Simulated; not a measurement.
# The GaAs/GaP superlattice along [001]: levels across the interface

Wanted: how the levels line up in the GaAs/GaP superlattice along [001].

Calculated with an electronic-structure code; DFT, LDA, plane-wave PAW, default files, scalar-relativistic.

### Step 1. The structure

The cell holds 16 atoms: 8 Ga, 4 As and 4 P. Cell: a = 3.998 Å, b = 3.998 Å, c = 21.761 Å, α = 90.0°, β = 90.0°, γ = 90.0°. It derives from GaAs and GaP. How the cell was made: superlattice; lower half GaAs; upper half GaP; 8 atomic planes a side; in-plane lattice 5.6537 Å as the cubic edge; in-plane lattice (Å): 5.6537. The structure's axis is c.

As a file:

```cif
data_structure
_symmetry_space_group_name_H-M 'P 1'
_symmetry_Int_Tables_number 1
_cell_length_a 3.9978
_cell_length_b 3.9978
_cell_length_c 21.7614
_cell_angle_alpha 90.000
_cell_angle_beta 90.000
_cell_angle_gamma 90.000
_cell_volume 347.79
loop_
_atom_site_label
_atom_site_type_symbol
_atom_site_fract_x
_atom_site_fract_y
_atom_site_fract_z
_atom_site_occupancy
Ga1 Ga 0.00000 0.00000 0.00000 1
As2 As 0.50000 0.00000 0.06495 1
Ga3 Ga 0.50000 0.50000 0.12990 1
As4 As 0.00000 0.50000 0.19485 1
Ga5 Ga 0.00000 0.00000 0.25980 1
As6 As 0.50000 0.00000 0.32476 1
Ga7 Ga 0.50000 0.50000 0.38971 1
As8 As 0.00000 0.50000 0.45466 1
Ga9 Ga 0.00000 0.00000 0.51961 1
P10 P 0.50000 0.00000 0.57966 1
Ga11 Ga 0.50000 0.50000 0.63971 1
P12 P 0.00000 0.50000 0.69976 1
Ga13 Ga 0.00000 0.00000 0.75980 1
P14 P 0.50000 0.00000 0.81985 1
Ga15 Ga 0.50000 0.50000 0.87990 1
P16 P 0.00000 0.50000 0.93995 1
```

### Step 2. Relaxing the atoms

Atoms near a foreign or missing neighbour move off the ideal sites, so they are relaxed first.

The input, input.yaml:

```yaml
crystal:
  lattice:
    - [3.9977696088, 0.0, 0.0]
    - [0.0, 3.9977696088, 0.0]
    - [0.0, 0.0, 21.76136]
  atoms:
    - { symbol: Ga, position: [0.0, 0.0, 0.0] }
    - { symbol: As, position: [0.5, 0.0, 0.0649511336] }
    - { symbol: Ga, position: [0.5, 0.5, 0.1299022671] }
    - { symbol: As, position: [0.0, 0.5, 0.1948534007] }
    - { symbol: Ga, position: [0.0, 0.0, 0.2598045343] }
    - { symbol: As, position: [0.5, 0.0, 0.3247556678] }
    - { symbol: Ga, position: [0.5, 0.5, 0.3897068014] }
    - { symbol: As, position: [0.0, 0.5, 0.454657935] }
    - { symbol: Ga, position: [0.0, 0.0, 0.5196090686] }
    - { symbol: P, position: [0.5, 0.0, 0.579657935] }
    - { symbol: Ga, position: [0.5, 0.5, 0.6397068014] }
    - { symbol: P, position: [0.0, 0.5, 0.6997556678] }
    - { symbol: Ga, position: [0.0, 0.0, 0.7598045343] }
    - { symbol: P, position: [0.5, 0.0, 0.8198534007] }
    - { symbol: Ga, position: [0.5, 0.5, 0.8799022671] }
    - { symbol: P, position: [0.0, 0.5, 0.9399511336] }
kpoints:
  mp_grid: { grid: [6, 6, 2] }
scf:
  occupations: { method: fermi_dirac, width: 0.02 }
  n_extra_bands: 16
hamiltonian:
  xc: lda
  pseudopotentials: { kind: paw }
output:
  forces: true
relax:
  f_tol: 0.03
  max_steps: 40
  cell: { fix: [a, b, angles] }
```

The run is started by

```console
> dft run input.yaml --threads 3 --pin off --max-ram 8192MiB --backend cpu --events-out ev --progress --plain --runs-dir out
```

Numbers of over 12 decimals in the logs are rounded to 6 here.

Log:

```text
scf.n_extra_bands = 16 over 92 filled bands (N_el = 184.0): the run solves 108 bands
Engine: dft, x86_64-unknown-linux-gnu
Pseudopotentials: kind: paw
Pseudopotential: Ga, paw, valence charge 13, recommended cutoff 420 eV (normal), Ga.paw
Pseudopotential: As, paw, valence charge 15, recommended cutoff 420 eV (normal), As.paw
Pseudopotential: P, paw, valence charge 5, recommended cutoff 420 eV (normal), P.paw
Functional definition: SPW92
  exchange = slater_x
  correlation = pw_c
Crystal: 16 atoms, lattice volume = 347.794 Å³
Basis set: ecut = 420 eV, 6825 PW (Γ)
Bands: 108, of which v1, the nominal top of the filled ones, is band 92 counted from 1 (91 counted from 0)
Symmetry: 8 space group operations
Space group: P-4m2 (ITA 115), of the structure as read, at distance tolerance 7.0e-5 Å
k-points: 20 of 72
Non-local potential: Ga, projectors of the file, l = 0: 2, l = 1: 2, l = 2: 3, l = 3: 1
Non-local potential: As, projectors of the file, l = 0: 2, l = 1: 2, l = 2: 3, l = 3: 1
Non-local potential: P, projectors of the file, l = 0: 2, l = 1: 2, l = 2: 2
PAW form: soft (Blöchl's): semilocal exchange-correlation on the pseudo side does not see the compensation charge
PAW frozen core: Ga, regenerated for the run's functional, and the local potential with it (the file was generated under x = pbe(κ = 0.804, μ = 0.219515), c = pbe(β = 0.066725))
PAW frozen core: As, regenerated for the run's functional, and the local potential with it (the file was generated under x = pbe(κ = 0.804, μ = 0.219515), c = pbe(β = 0.066725))
PAW frozen core: P, regenerated for the run's functional, and the local potential with it (the file was generated under x = pbe(κ = 0.804, μ = 0.219515), c = pbe(β = 0.066725))
PAW one-centre angular grid: Ga, 590 points (default); XC on 64 Gauss nodes
PAW one-centre angular grid: As, 590 points (default); XC on 64 Gauss nodes
PAW one-centre angular grid: P, 110 points (default); XC on 64 Gauss nodes
Initial density: superposition of atomic densities (neutral atoms: chi_scale 0, normalization atom), corrected by the library's trained network
Initial wavefunctions: pseudopotential atomic-orbital guess
Functional: x = slater, c = lda
SCF iter   1: F=—  HF=-51659.906399 eV  |F-HF|=—  |Δ(HF+E_count)|=         —  Δρ=5.78e-3  dr2=1.55e-1  ethr=1.77e-3  ⟨swp⟩=7.2  Hψ=8280  notcnv=0  defer=14
preconditioner: auto → Resta (q_TF=auto, 2.454 Å⁻¹)  ε∞=4.0  [insulator: Δε(μ)=0.611 eV  Ē_g=13.792 eV  σ=0.020 eV  W_gap=1.00  n_scr=96 (ndim 8)  ℏωp=23.9 eV  f_vac=0.046  D(μ)=0.00/eV (n_scr^D=0)  ε∞_Penn≈4.0]
SCF iter   2: F=—  HF=-51659.862951 eV  |F-HF|=—  |Δ(HF+E_count)|=   4.34e-2  Δρ=3.15e-3  dr2=3.28e-2  ethr=8.44e-5  ⟨swp⟩=2.5  Hψ=3041  notcnv=0  defer=167
SCF iter   3: F=—  HF=-51659.858009 eV  |F-HF|=—  |Δ(HF+E_count)|=   4.94e-3  Δρ=1.34e-3  dr2=8.72e-3  ethr=1.78e-5  ⟨swp⟩=2.8  Hψ=2528  notcnv=0  defer=167
SCF iter   4: F=—  HF=-51659.857046 eV  |F-HF|=—  |Δ(HF+E_count)|=   9.63e-4  Δρ=3.23e-4  dr2=3.92e-4  ethr=4.74e-6  ⟨swp⟩=2.6  Hψ=2735  notcnv=0  defer=167
SCF iter   5: F=—  HF=-51659.857040 eV  |F-HF|=—  |Δ(HF+E_count)|=   5.59e-6  Δρ=1.30e-4  dr2=5.77e-5  ethr=2.13e-7  ⟨swp⟩=2.1  Hψ=3882  notcnv=0  defer=167
SCF iter   6: F=—  HF=-51659.857136 eV  |F-HF|=—  |Δ(HF+E_count)|=   9.64e-5  Δρ=4.38e-5  dr2=9.14e-6  ethr=3.14e-8  ⟨swp⟩=2.0  Hψ=3968  notcnv=0  defer=167
SCF iter   7: F=—  HF=-51659.857136 eV  |F-HF|=—  |Δ(HF+E_count)|=   4.56e-8  Δρ=1.62e-5  dr2=1.33e-6  ethr=4.97e-9  ⟨swp⟩=2.0  Hψ=3363  notcnv=0  defer=167
SCF iter   8: F=-51659.857136 eV  HF=-51659.857136 eV  |F-HF|=8.03e-9  |Δ(HF+E_count)|=   3.31e-7  Δρ=4.92e-6  dr2=7.64e-8  ethr=5.43e-11  ⟨swp⟩=4.0  Hψ=10010  notcnv=0
SCF 1 converged in 8 iterations: F = -51659.857136 eV  dr2 = 7.64e-8
  greatest PAW one-centre occupation: 0.999 electrons in one spin orbital (limit 2), on the As atom at site 5 (counted from 0), in its partial waves of l = 2
relax step   1: F+E_penalty+E_count = -51659.85713612 eV  Δ(F+E_penalty+E_count) = +0.000e0 eV  max|allowed force component| = 5.556e-2 eV/Å  Δτ_max = 0.0000 Å  P = -3.436 GPa  Ω = 347.794 Å³  fix = [a, b, alpha, beta, gamma]  reactions: a -4.212, b -4.212 GPa  (8 SCF iters, dr2 threshold 1.00e-7 eV, accepted)
Crystal: 16 atoms, lattice volume = 341.807 Å³
Basis set: ecut = 420 eV, 6703 PW (Γ)
Initial density: handed on by an earlier stage of this run
Initial wavefunctions: those handed on with the density
iter 1 solved again at ethr=5.08e-6 eV; its pass at ethr=3.10e-3 eV (dr2=9.34e-3 eV) is discarded
SCF iter   1: F=—  HF=-51659.896429 eV  |F-HF|=—  |Δ(HF+E_count)|=         —  Δρ=1.41e-3  dr2=9.35e-3  ethr=5.08e-6  ⟨swp⟩=4.2  Hψ=11331  notcnv=0  defer=1
preconditioner: auto → Resta (q_TF=auto, 2.461 Å⁻¹)  ε∞=4.0  [insulator: Δε(μ)=0.690 eV  Ē_g=13.845 eV  σ=0.020 eV  W_gap=1.00  n_scr=96 (ndim 8)  ℏωp=24.1 eV  f_vac=0.026  D(μ)=0.00/eV (n_scr^D=0)  ε∞_Penn≈4.0]
SCF iter   2: F=—  HF=-51659.894965 eV  |F-HF|=—  |Δ(HF+E_count)|=   1.46e-3  Δρ=8.40e-4  dr2=2.10e-3  ethr=5.08e-6  ⟨swp⟩=3.7  Hψ=2688  notcnv=0
SCF iter   3: F=—  HF=-51659.894621 eV  |F-HF|=—  |Δ(HF+E_count)|=   3.43e-4  Δρ=3.53e-4  dr2=5.60e-4  ethr=1.14e-6  ⟨swp⟩=1.8  Hψ=2295  notcnv=0  defer=2
SCF iter   4: F=—  HF=-51659.894641 eV  |F-HF|=—  |Δ(HF+E_count)|=   1.93e-5  Δρ=5.64e-5  dr2=1.38e-5  ethr=3.05e-7  ⟨swp⟩=2.0  Hψ=2686  notcnv=0  defer=2
SCF iter   5: F=—  HF=-51659.894641 eV  |F-HF|=—  |Δ(HF+E_count)|=   8.05e-7  Δρ=2.74e-5  dr2=2.10e-6  ethr=8.70e-10  ⟨swp⟩=5.3  Hψ=9243  notcnv=0
SCF iter   6: F=-51659.894640 eV  HF=-51659.894640 eV  |F-HF|=1.17e-7  |Δ(HF+E_count)|=   9.70e-7  Δρ=1.05e-5  dr2=3.51e-7  ethr=8.70e-10  ⟨swp⟩=4.4  Hψ=7791  notcnv=0
SCF 2 converged in 6 iterations: F = -51659.894640 eV  dr2 = 3.51e-7
  greatest PAW one-centre occupation: 0.999 electrons in one spin orbital (limit 2), on the As atom at site 3 (counted from 0), in its partial waves of l = 2
relax step   2: F+E_penalty+E_count = -51659.89464030 eV  Δ(F+E_penalty+E_count) = -3.750e-2 eV  max|allowed force component| = 2.782e-2 eV/Å  Δτ_max = 0.0180 Å  P = -2.272 GPa  Ω = 341.807 Å³  energy of the carried Pulay correction = +1.292e-3 eV  fix = [a, b, alpha, beta, gamma]  reactions: a -3.397, b -3.397 GPa  (6 SCF iters, dr2 threshold 1.60e-6 eV, accepted)
Initial wavefunctions: pseudopotential atomic-orbital guess (no wavefunctions were taken with the density)
iter 1 solved again at ethr=9.54e-7 eV; its pass at ethr=3.10e-3 eV (dr2=1.76e-3 eV) is discarded
SCF iter   1: F=—  HF=-51659.893310 eV  |F-HF|=—  |Δ(HF+E_count)|=         —  Δρ=2.36e-5  dr2=7.03e-7  ethr=9.54e-7  ⟨swp⟩=3.5  Hψ=13433  notcnv=0
eigensolver tolerance schedule: the retry pair's looser diagonalisation over-reported the residual by 2495.31 of it (diagonalisation noise at 3.31 of the residual, at the tolerance the schedule requests for it); recorded, not acted on — ethr = c·dr2/N_el stays at c = 1.0e-1
preconditioner: auto → Resta (q_TF=auto, 2.461 Å⁻¹)  ε∞=4.0  [insulator: Δε(μ)=0.696 eV  Ē_g=13.844 eV  σ=0.020 eV  W_gap=1.00  n_scr=96 (ndim 8)  ℏωp=24.1 eV  f_vac=0.028  D(μ)=0.00/eV (n_scr^D=0)  ε∞_Penn≈4.0]
SCF iter   2: F=—  HF=-51659.893465 eV  |F-HF|=—  |Δ(HF+E_count)|=   1.55e-4  Δρ=1.42e-5  dr2=2.86e-7  ethr=3.82e-10  ⟨swp⟩=3.1  Hψ=4530  notcnv=0
SCF iter   3: F=—  HF=-51659.893465 eV  |F-HF|=—  |Δ(HF+E_count)|=   1.04e-7  Δρ=5.36e-6  dr2=7.16e-8  ethr=1.56e-10  ⟨swp⟩=2.0  Hψ=3304  notcnv=0
SCF iter   4: F=—  HF=-51659.893465 eV  |F-HF|=—  |Δ(HF+E_count)|=   6.50e-9  Δρ=1.23e-6  dr2=9.89e-9  ethr=3.89e-11  ⟨swp⟩=2.0  Hψ=3499  notcnv=0
SCF iter   5: F=—  HF=-51659.893465 eV  |F-HF|=—  |Δ(HF+E_count)|=   1.32e-9  Δρ=6.17e-7  dr2=1.81e-9  ethr=5.38e-12  ⟨swp⟩=3.1  Hψ=4125  notcnv=0
SCF iter   6: F=—  HF=-51659.893465 eV  |F-HF|=—  |Δ(HF+E_count)|=   1.24e-9  Δρ=2.26e-7  dr2=5.03e-10  ethr=1.00e-12  ⟨swp⟩=2.0  Hψ=3454  notcnv=0
SCF iter   7: F=-51659.893465 eV  HF=-51659.893465 eV  |F-HF|=0.00e0  |Δ(HF+E_count)|=  6.55e-11  Δρ=1.07e-7  dr2=3.16e-11  ethr=1.00e-12  ⟨swp⟩=4.2  Hψ=7765  notcnv=0
SCF 3 converged in 7 iterations: F = -51659.893465 eV  dr2 = 3.16e-11
relax step   3: F+E_penalty+E_count = -51659.89346513 eV  Δ(F+E_penalty+E_count) = +1.175e-3 eV  max|allowed force component| = 2.778e-2 eV/Å  Δτ_max = 0.0000 Å  P = -2.274 GPa  Ω = 341.807 Å³  fix = [a, b, alpha, beta, gamma]  reactions: a -3.398, b -3.398 GPa  stress off target by 2.54e-2 GPa on what of the cell is left free  SCF on the basis re-selected at this cell (its energy is not comparable with the rows above)  (7 SCF iters)
basis re-selected at this cell: Δ(F+E_penalty+E_count) = +1.175e-3 eV, ΔP = -0.002 GPa vs the last step (what re-selecting the basis moved, of the pressure what is left beyond the Pulay correction that the steps carried, after the strain that the cell walked since its last selection, with what the two solves' SCF thresholds leave and, on support functions, any second-order correction that the steps lacked; it is no measure of the basis error at this ecutwfc). The dense FFT grid was sized anew with the basis: this SCF ran on 27×27×144 points, the steps before it on 27×27×150, so part of this shift can come from that change (see relax.cell in the input reference). [rest of the remark cut]
SCF converged after 7 iterations
Free energy (F): -51659.893465 eV
Harris-Foulkes:  -51659.893465 eV  (|F-HF|=0.00e0)
Internal energy: -51659.893465 eV  (E = F + TS)
E sigma→0 (E₀):  -51659.893465 eV
Fermi energy:    7.934824 eV
--- Per-component energies (eV) ---
  E_band       = -1557.864405
  E_kinetic    = 1627.091662
  E_local      = -30435.966103  (includes V_loc(G=0)·N_el)
  E_nonlocal   = 893.696877
  E_hartree    = 14914.294807
  E_xc         = -1111.803816
  E_vxc        = -1031.769952  (∫ρ·V_xc dr)
  E_paw        = -24479.172114  (= ΣΔE_a)
  E_vpaw       = -2439.504342  (= ΣTr[D̂ρ^β])
  E_aug_tail   = -0.000945  (compensation charges beyond the density's cutoff)
  E_ewald      = -13090.631999
  E_core_change = 22.598165  (= ΣΔE_core)
  E_smearing   = -0.000000  (= −TS)
  E_closure    = -0.000000  (closes the sum)
  Σ components = -51659.893465   (vs F -51659.893465, Δ=0.00e0)
--- Forces (eV/Å), atoms counted from 1 ---
  atom   1  Ga     0.00000000     0.00000000    -0.02777987
  atom   2  As    -0.00000000     0.00000000    -0.00352691
  atom   3  Ga     0.00000000     0.00000000     0.00233696
  atom   4  As     0.00000000     0.00000000     0.00270284
  atom   5  Ga    -0.00000000     0.00000000     0.00000000
  atom   6  As     0.00000000     0.00000000    -0.00270284
  atom   7  Ga     0.00000000     0.00000000    -0.00233696
  atom   8  As    -0.00000000     0.00000000     0.00352691
  atom   9  Ga     0.00000000     0.00000000     0.02777987
  atom  10  P     -0.00000000     0.00000000     0.00307154
  atom  11  Ga     0.00000000     0.00000000     0.00062880
  atom  12  P      0.00000000     0.00000000    -0.00236407
  atom  13  Ga    -0.00000000     0.00000000     0.00000000
  atom  14  P      0.00000000     0.00000000     0.00236407
  atom  15  Ga    -0.00000000     0.00000000    -0.00062880
  atom  16  P      0.00000000     0.00000000    -0.00307154
  max |Σ_I F_I| component: 3.47e-18 eV/Å
--- Stress (GPa, compression-positive) ---
       -3.397980       0.000000      -0.000000
        0.000000      -3.397980       0.000000
       -0.000000       0.000000      -0.025367
  P = ⅓ Tr σ = -2.2738 GPa (-22.738 kbar)
--- Relaxed structure (2 steps of the walk, 2 accepted, 1 SCFs on fresh bases) ---
  F+E_penalty+E_count = -51659.89346513 eV   max|allowed force component| = 2.778e-2 eV/Å   (the final SCF, on the basis selected at the relaxed cell)
  cell:  # Å, volume = 341.8065 Å³
    - [3.9977696088, 0.0, 0.0]
    - [0.0, 3.9977696088, 0.0]
    - [0.0, 0.0, 21.386751]
  atoms:
    - { symbol: Ga, position: [0, 0.0, 0.000825944] }
    - { symbol: As, position: [0.500000, 0.0, 0.065547] }
    - { symbol: Ga, position: [0.500000, 0.500000, 0.130208] }
    - { symbol: As, position: [0, 0.500000, 0.195002] }
    - { symbol: Ga, position: [0, 0.0, 0.259804534275] }
    - { symbol: As, position: [0.500000, 0.0, 0.324608] }
    - { symbol: Ga, position: [0.500000, 0.500000, 0.389401] }
    - { symbol: As, position: [0, 0.500000, 0.454062] }
    - { symbol: Ga, position: [0, 0.0, 0.518783] }
    - { symbol: P, position: [0.500000, 0.0, 0.579079] }
    - { symbol: Ga, position: [0.500000, 0.500000, 0.639392] }
    - { symbol: P, position: [0, 0.500000, 0.699598] }
    - { symbol: Ga, position: [0, 0.0, 0.759805] }
    - { symbol: P, position: [0.500000, 0.0, 0.820012] }
    - { symbol: Ga, position: [0.500000, 0.500000, 0.880217] }
    - { symbol: P, position: [0, 0.500000, 0.940530] }
```

The job ended after 66 s (3 threads of Intel Xeon at 2.80GHz (Skylake/Cascade Lake), shared host; peak memory 1.2 GiB).

Relaxation path:

| step | energy less that of the first step (eV) | largest force component (eV/Å) | pressure (GPa) | volume (Å³) |
| --- | --- | --- | --- | --- |
| 1 | 0.0000 | 0.0556 | -3.44 | 347.79 |
| 2 | -0.0375 | 0.0278 | -2.27 | 341.81 |
| 3* | -0.0363 | 0.0278 | -2.27 | 341.81 |

Relaxation steps marked * repeat the geometry before them on a plane-wave basis chosen anew for their cell, so energy and pressure can jump there.

Forces are held to the 8 operations that the run works with; a distortion that breaks them can't arise in this run.

| cell as run | before | after | change |
| --- | --- | --- | --- |
| a (Å) | 3.998 | 3.998 | +0.0 % |
| b (Å) | 3.998 | 3.998 | +0.0 % |
| c (Å) | 21.761 | 21.387 | -1.7 % |
| volume (Å³/atom) | 21.74 | 21.36 | -1.7 % |

The atoms that moved most (Å, as changes of fractional coordinates times the final cell):

| atom | dx | dy | dz | length |
| --- | --- | --- | --- | --- |
| Ga9 | 0.000 | 0.000 | -0.018 | 0.018 |
| Ga1 | 0.000 | 0.000 | 0.018 | 0.018 |
| As8 | 0.000 | 0.000 | -0.013 | 0.013 |
| As2 | 0.000 | 0.000 | 0.013 | 0.013 |
| P10 | 0.000 | 0.000 | -0.012 | 0.012 |
| P16 | 0.000 | 0.000 | 0.012 | 0.012 |
| Ga15 | 0.000 | 0.000 | 0.007 | 0.007 |
| Ga11 | 0.000 | 0.000 | -0.007 | 0.007 |

Numbers from this step:

```yaml
free_energy: -51659.8935 eV
fermi_energy: 7.935 eV
gap_by_band_count: 0.6955 eV
symmetry_operations: 8
pressure: -2.274 GPa
```

The relaxation ends with a largest force component of 0.028 eV/Å.

(Part 1 of 3 ends here.)

[Logs are printed without paths, hosts, clocks, repeated set-up lines and the standing remarks that a program may print on its own settings, such as how far it seeks lower states.]

[Hosts, paths, dates, database ids (printed as entryN), source tags and the programs' standing remarks are cut or masked in the printed files.]

[Maps of the electrostatic potential energy from the program leave out the sawtooth potential of an applied field or a dipole correction, so their vacuum need not be flat; work functions include it.]
